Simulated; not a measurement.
# Charge state −1 of C_Si in SiO2 (P3_121), part 2 of 2

One charge state (−1) of a substitutional impurity in SiO2 (P3_121), run in a cell of 72 host atoms with 1 Si taken out and 1 C put in.

Plane-wave PAW DFT, r2SCAN; relaxation and single points of a defect supercell at fixed charge in a uniform background.

So far: The structure; Geometry, r2SCAN.

## 3. Levels and charges at this geometry

Level of this step: plane-wave PAW DFT, r2SCAN; single point of a charged defect supercell on the structure relaxed with r2SCAN; PAW set soft_1.

The relaxed structure is kept and the sampling changed to a 2×2×2 shifted mesh. This run also reports how far each state near the gap is spread, and the spin density at the nuclei.

The sampling is now a 2×2×2 shifted mesh.

Input file qm1_M1.point/input.yaml:

```yaml
crystal:
  checkpoint: "../qm1_M1.relax.run"
  host: checkpoint
total_charge: -1
basis:
  ecutwfc: 500
  xc_grid: 2
hamiltonian:
  xc: r2scan
  pseudopotentials: { kind: paw, paw: { folder: soft_1 } }
kpoints:
  mp_grid: { grid: [2, 2, 2], shift: [0.5, 0.5, 0.5] }
magnetization:
  spin_polarized: true
  initial_magnetization: 1
  spin_locking: { lock_magnetization: hard }
scf:
  occupations: { method: fermi_dirac, width: 0.01 }
  max_iter: 100
output:
  forces: true
  eigenvalues: true
  charged_corrections:
    epsilon: [2.49, 2.49, 2.52]
    static_epsilon: [4.64, 4.64, 4.86]
    defect_position: [0.265514, 0.265514, 0.5]
  eigenstates: { localisation: true }
  populations: true
  efg: {}
  band_densities: [{ bands: [v1, v1] }, { bands: [c1, c1] }]
  write_density: true
  write_potential: true
  volumetric_format: npy
  elf: true
checkpoint:
  read: "../qm1_M1.relax.run"
  write: "../qm1_M1.point.run"
  compress: false
  write_wavefunctions: false
  write_every: 100000
```

Command:

```bash
dft run input.yaml --threads 4 --pin off --max-ram 7536MiB --backend cpu --events-out ev --progress --plain --runs-dir out
```

Numbers of over 12 decimals in the logs are rounded to 6 here.

Output:

```text
[...]
crystal.checkpoint: the structure is that of <dir>, a `relax` run, at its step 17: its result, under r2scan at a charge of -1 e; 72 atoms read, 0 with a starting moment; crystal.structure_sha256 for this input is
[...]
Crystal: 72 atoms, lattice volume = 908.797 Å³
Basis set: ecut = 500 eV, 23025 PW (Γ), exchange–correlation on 144×144×160 points (8 copies of the dense FFT grid, shifted against one another)
Bands: 265, of which v1, the nominal top of the filled ones, is band 193 counted from 1 (192 counted from 0)
Symmetry: 1 space group operations
[...]
k-points: 4 of 8 (time reversal used)
[...]
Stability of the state it starts from, as read at its close in the collinear treatment: not read, because the mixer in use, unlike msr1, does not test its closes by its own steps (another_mixer); its run was given moments
Starting moments: Σ|m| = 1 μB on 72 of 72 sites; this step starts from the density that it was given
[...]
SCF iter   5: F=-42319.563601 eV  HF=-42319.563601 eV  |F-HF|=9.66e-9  |Δ(HF+E_count)|=   3.37e-8  Δρ=1.19e-6 (↑1.17e-6 ↓1.19e-6)  dr2=4.29e-8  dr2_τ=3.46e-10  dr2_m=3.10e-10  M=1.000 μB ∫|m|=1.097 μB  ethr=2.60e-11  ⟨swp⟩=12.6  Hψ=13977  notcnv=0
SCF 1 converged in 5 iterations: F = -42319.563601 eV  dr2 = 4.29e-8
[...]
this state was not tested for a lower state beside it, because the mixer in use, unlike msr1, does not test its closes by its own steps (another_mixer; see scf.mixing.algorithm and scf.lower_state_search)
SCF converged after 5 iterations
Magnetization: 1.0000 μB (193.0000 up, 192.0000 down)
Absolute magnetization: 1.1001 μB (∫|ρ↑−ρ↓|, with the PAW one-centre terms)
[...]
Per-site moments (μB) at R_I (Å): [(7.381989836376884e-6, 0.663079), (0.00196376, 0.666125), (0.000132791, 0.663265), [... 69 left out ...]
Free energy (F): -42319.563601 eV
[...]
Internal energy: -42319.563601 eV  (E = F + TS)
E sigma→0 (E₀):  -42319.563601 eV
Fermi energy:    7.588925 (↑ 7.608021, ↓ 6.409640) eV
[...]
--- Forces (eV/Å), atoms counted from 1 ---
  atom   1  Si    -0.00176391     0.00022813     0.00294472
  atom   2  Si     0.00575395    -0.00007679    -0.00131843
  [... 1 atom left out ...]
  atom   4  O      0.00535711    -0.00169270     0.00197323
  [... 4 atoms left out ...]
  atom   9  O      0.00434430    -0.00157868    -0.00286915
  atom  10  C     -0.01465861     0.00912673    -0.00614027
  [... 1 atom left out ...]
  atom  12  Si     0.00250329    -0.00812318    -0.00068152
  [... 1 atom left out ...]
  atom  14  O     -0.00040931     0.00072875     0.00951675
  [... 1 atom left out ...]
  atom  16  O      0.00056763    -0.00037442    -0.00108415
  [... 13 atoms left out ...]
  atom  30  Si     0.00032962     0.00158425    -0.01377804
  [... 1 atom left out ...]
  atom  32  O      0.00064420    -0.00035474     0.00020911
  [... 5 atoms left out ...]
  atom  38  Si    -0.00295104    -0.00623916     0.00054949
  [... 34 atoms left out ...]
  max |Σ_I F_I| component: 4.80e-3 eV/Å
--- PAW observables at the nuclei: V_zz in 10²¹ V/m², potentials from the cell's mean, atoms counted from 1 ---
  [... 2 lines on atoms farther from the defect left out ...]
  atom   2  Si V_zz =    +1.112690   η = 0.5449   by run symmetry: allowed
            electrostatic potential = -1353.559478 V   contact ρ = 12844.956216 e/Å³   contact ρ_s (e/Å³): all electrons +0.131000, valence +0.131246
  [... 2 lines on atoms farther from the defect left out ...]
  atom   4  O  V_zz =   +15.496071   η = 0.3961   by run symmetry: allowed
[...]
atom   9  O  V_zz =   +16.509106   η = 0.1737   by run symmetry: allowed
[...]
atom  10  C  V_zz =    -6.056306   η = 0.0561   by run symmetry: allowed
[...]
atom  12  Si V_zz =    -1.257429   η = 0.8076   by run symmetry: allowed
[...]
atom  14  O  V_zz =    +3.868806   η = 0.1417   by run symmetry: allowed
[...]
atom  16  O  V_zz =   +16.019356   η = 0.2596   by run symmetry: allowed
[...]
atom  30  Si V_zz =    -5.845302   η = 0.2033   by run symmetry: allowed
[...]
atom  32  O  V_zz =    +8.575148   η = 0.2415   by run symmetry: allowed
[...]
atom  38  Si V_zz =    -1.423167   η = 0.9878   by run symmetry: allowed
[...]
F Makov-Payne    = n/a  (the rows are of the electrons' constant alone; dft place-levels tells what screens the charge)
[...]
--- Band table (eV; the first three rows and the last of 8) ---
[...]
[... further k-points left out ...]
--- Löwdin populations: 72 sites ---
  site symbol       q [e]    m [muB]
     0     Si      2.2049     0.0001
     1     Si      2.2030     0.0050
  [... 1 atom left out ...]
     3      O      6.5477     0.0395
  [... 4 atoms left out ...]
     8      O      6.5457     0.0306
     9      C      3.4051     0.7420
  [... 1 atom left out ...]
    11     Si      2.2242     0.0230
  [... 1 atom left out ...]
    13      O      6.8806     0.0614
  [... 1 atom left out ...]
    15      O      6.5453     0.0319
  [... 13 atoms left out ...]
    29     Si      2.3077    -0.0003
  [... 1 atom left out ...]
    31      O      6.7982     0.0029
  [... 5 atoms left out ...]
    37     Si      2.2167     0.0203
  [... 34 atoms left out ...]
  spilling = 0.013539 (of n_electrons = 385.000000)
--- Band densities, each state counted as filled ---
  window                                       electrons  max residual (eV)  cut levels
  bands: [v1, v1]                    1.000000 + 1.000000             1.9e-4           0
  bands: [c1, c1]                    1.000000 + 1.000000             1.4e-4           0
```

Wall time 3 min (4 threads of Arm Neoverse V2, shared host); peak memory 6.1 GiB; 12 min of CPU time.

Reading the cycles: dr2 is the Hartree energy of the density residual (eV), the measure of convergence; HF is the Harris–Foulkes estimate of the energy, which meets the free energy F at convergence.

Under r2SCAN at a 2×2×2 shifted mesh the largest force component on this structure is 0.02 eV/Å.

States next to the filling edge at the first k-point, on the run's own zero (eigenstates.tsv). The participation number counts the atoms that a state is spread over, of 72; bands count from 0.

| spin | band | energy (eV) | occupation | participation | largest share on | share |
| --- | --- | --- | --- | --- | --- | --- |
| down | 186 | 1.822 | 1.00 | 32.6 | O44 | 0.07 |
| down | 187 | 1.947 | 1.00 | 10.0 | O34 | 0.25 |
| down | 188 | 1.977 | 1.00 | 7.0 | O4 | 0.26 |
| down | 189 | 2.522 | 1.00 | 2.5 | O14 | 0.62 |
| down | 190 | 3.907 | 1.00 | 1.6 | O14 | 0.79 |
| down | 191 | 3.987 | 1.00 | 1.7 | O14 | 0.75 |
| down | 192 | 9.226 | 0.00 | 59.1 | C10 | 0.06 |
| down | 193 | 9.627 | 0.00 | 6.2 | C10 | 0.38 |
| down | 194 | 9.968 | 0.00 | 51.0 | C10 | 0.04 |
| down | 195 | 10.041 | 0.00 | 48.7 | O5 | 0.05 |
| down | 196 | 10.267 | 0.00 | 53.5 | C10 | 0.03 |
| up | 187 | 1.923 | 1.00 | 9.1 | O4 | 0.24 |
| up | 188 | 1.943 | 1.00 | 11.6 | O34 | 0.23 |
| up | 189 | 2.452 | 1.00 | 2.6 | O14 | 0.60 |
| up | 190 | 3.632 | 1.00 | 2.3 | O14 | 0.65 |
| up | 191 | 3.862 | 1.00 | 1.5 | O14 | 0.81 |
| up | 192 | 6.346 | 1.00 | 3.8 | C10 | 0.46 |
| up | 193 | 9.271 | 0.00 | 63.7 | O41 | 0.02 |
| up | 194 | 9.929 | 0.00 | 49.0 | O23 | 0.04 |
| up | 195 | 10.032 | 0.00 | 48.8 | O5 | 0.04 |
| up | 196 | 10.221 | 0.00 | 56.5 | O67 | 0.03 |
| up | 197 | 10.690 | 0.00 | 54.1 | O33 | 0.04 |

Under r2SCAN at the first k-point of a 2×2×2 shifted mesh, the highest filled state is spin up, spread over 4 of 72 atoms, and the lowest empty one, 2.88 eV above it, is spin down, spread over 59 of 72 atoms.

Löwdin populations of the atoms near the centre, and their excess over far atoms of the same element, which can also hold differences between inequivalent host sites (the log counts sites from 0):

| atom | distance from the centre (Å) | electrons | excess |
| --- | --- | --- | --- |
| C10 | 0.34 | 3.405 | - |
| O9 | 1.43 | 6.546 | -0.251 |
| O16 | 1.49 | 6.545 | -0.251 |
| O4 | 1.57 | 6.548 | -0.249 |
| O14 | 2.10 | 6.881 | 0.084 |
| Si2 | 2.83 | 2.203 | -0.004 |
| Si12 | 2.92 | 2.224 | 0.017 |
| Si38 | 2.95 | 2.217 | 0.010 |

The largest moments in the atoms' spheres: C10 0.33, O14 0.06, O4 0.03, O16 0.03, O9 0.03, Si12 0.01 μB.

Contact couplings A = (2/3) μ0 ge μB gN μN ρs / (2S h), for each element's most abundant magnetic isotope:

| atom | isotope | distance from the centre (Å) | contact spin density (e/Å³) | A (MHz) |
| --- | --- | --- | --- | --- |
| C10 | 13C | 0.34 | 4.42 | 736.9 |
| O16 | 17O | 1.49 | 1.10 | -98.8 |
| O9 | 17O | 1.43 | 0.847 | -76.1 |
| Si12 | 29Si | 2.92 | 0.572 | -75.4 |
| O14 | 17O | 2.10 | 0.831 | -74.7 |
| Si38 | 29Si | 2.95 | 0.409 | -53.8 |
| Si2 | 29Si | 2.83 | 0.131 | -17.3 |
| O4 | 17O | 1.57 | 0.124 | -11.2 |
| O32 | 17O | 3.36 | 0.100 | -9.0 |
| O33 | 17O | 4.11 | 0.0958 | -8.6 |

Spin density in the ac plane at fractional y = 0.266, through the centre, with atoms of Si and O and C within 0.45 Å of it.

Ten even steps from '0' (0.0 e/Å³) to '9' (1.1 e/Å³), each cell a mean:
```
0000000000000000000000000000
0000000000000000000000000000
0000000000000000000000000000
0000000000000000000000000000
0000000000000000000000000000
0000000000000000000000000000
0000000000000000000000000000
0000000000000000000000000000
0000000000000000000000000000
0000000000000000000000000000
0000001210000000000000000000
0000016950000000000000000000
0000014630000000000000000000
0000000000000000000000000000
0000000000000000000000000000
0000000000000000000000000000
0000000000000000000000000000
0000000000000000000000000000
0000000000000000000000000000
0000000000000000000000000000
0000000000000000000000000000
0000000000000000000000000000
0000000000000000000000000000
0000000000000000000000000000
```
Columns run along a (9.8 Å), rows up along c (10.8 Å). Atoms in or near the plane, at fractional coordinates: Si at (0.26, 0.00), Si at (0.02, 0.35), O at (0.40, 0.45), C at (0.25, 0.49), Si at (0.00, 0.83), O at (0.13, 0.89), O at (0.42, 0.94), Si at (0.76, 0.00), Si at (0.49, 0.34), O at (0.92, 0.44), Si at (0.76, 0.50), Si at (0.50, 0.83), O at (0.93, 0.94).

Valence density in the ac plane at fractional y = 0.266, through the centre, with atoms of Si and O and C within 0.45 Å of it. It is the smooth field of the valence electrons, not physical close to the nuclei.

Ten steps, logarithmic in the rise over the least value, from '0' (0.0 e/Å³) to '9' (6.4 e/Å³), each cell a mean:
```
2123554235788632234543357875
4346775445899743456654457986
4457886324677643567653246775
2356664211344423455432123443
3333331000122333333210001232
4432100000012355421000000123
4431000000002345421000000123
3321000000001233210001100012
1100011211000011100122210001
0000012331100000001233321000
0000124543332100001233332221
2100246765676410112332245664
4212346667999632235543357997
5333455556898633467754358998
4334554323566533578753235776
3234443211234323456542112344
4443221000123344333210000123
4543100000013454321000000013
4442100000012344210000000012
2221000000001222100011110001
0000011211000000000122321000
0000123332100000001233331000
0000123333221100012333332210
1001232224554310012322244442
```
Columns run along a (9.8 Å), rows up along c (10.8 Å). Atoms in or near the plane, at fractional coordinates: Si at (0.26, 0.00), Si at (0.02, 0.35), O at (0.40, 0.45), C at (0.25, 0.49), Si at (0.00, 0.83), O at (0.13, 0.89), O at (0.42, 0.94), Si at (0.76, 0.00), Si at (0.49, 0.34), O at (0.92, 0.44), Si at (0.76, 0.50), Si at (0.50, 0.83), O at (0.93, 0.94).

ELF in the ac plane at fractional y = 0.266, through the centre, with atoms of Si and O and C within 0.45 Å of it. It is the smooth field of the valence electrons, not physical close to the nuclei.

Ten even steps from '0' (0.00) to '9' (0.87), each cell a mean:
```
3025774238988951246642389898
4268898338867952578983388789
3389898416889842789983168998
2268997302566311478862025653
2224554100011123223320001111
5541000000001367630000000013
6752000000001477741000000014
5541001220000256520001100013
2210002331000022100012210001
0000002321000000000112320000
1000036762245300000111112343
5100169976799830012212247898
7201258768768830357742279779
8325666447768832688984288669
5137886314899613898984158898
1124677301454112588973014553
3542233100011343234541000011
6774100000013677410000000013
6764100000002576410000000003
4542000000001344200001220001
1100000111000011000012442000
0000011221000000001113442000
0000111111123200001212221121
2001211213788730011113136776
```
Columns run along a (9.8 Å), rows up along c (10.8 Å). Atoms in or near the plane, at fractional coordinates: Si at (0.26, 0.00), Si at (0.02, 0.35), O at (0.40, 0.45), C at (0.25, 0.49), Si at (0.00, 0.83), O at (0.13, 0.89), O at (0.42, 0.94), Si at (0.76, 0.00), Si at (0.49, 0.34), O at (0.92, 0.44), Si at (0.76, 0.50), Si at (0.50, 0.83), O at (0.93, 0.94).

## 4. Outcome

```json
{
  "charge": "−1",
  "total moment": "1.00 μB, locked in the input",
  "energy gained in the first finished relaxation of this state as set up": "5.27 eV, from the randomly displaced start",
  "largest displacement from the ideal sites": "0.78 Å",
  "neighbours of C10": "O 1.37, O 1.37, O 1.38, O 2.41, Si 2.75, Si 2.78, Si 2.83 Å",
  "move of C10 off its site": "0.34 Å",
  "highest filled state at the first k-point": "spin up, spread over 4 of 72 atoms",
  "lowest empty state at the first k-point": "2.88 eV above it, spin down, spread over 59 of 72 atoms",
  "largest contact hyperfine coupling": "737 MHz (13C, C10)"
}
```

What this shows: At charge −1 the cell relaxes by 5.27 eV from its start (a figure that depends in part on that start) in its first finished relaxation; after the last one (r2SCAN) atoms stand up to 0.78 Å from the ideal sites; at the first k-point the highest filled state is spread over 4 of 72 atoms and the lowest empty one lies 2.88 eV above it. The energy fell by 5.275 eV from the randomly displaced start; against the sites as typed, O14 ends farthest off, by 0.78 Å, once the mean shift is taken out. What this leaves open: r2SCAN makes the gap too small and tends to spread out bound carriers.

[Logs are printed without paths, hosts, clocks, repeated set-up lines and the standing remarks that a program may print on its own settings, such as how far it seeks lower states.]

[Hosts, paths, dates, database ids (printed as entryN), source tags and the programs' standing remarks are cut or masked in the printed files.]

[A defect's name tells the site on which it was built; relaxed atoms can leave that site.]

[For some hosts the program warned that the k-mesh of the response run may be too coarse for force constants and the static dielectric constant; such warnings are not shown here.]
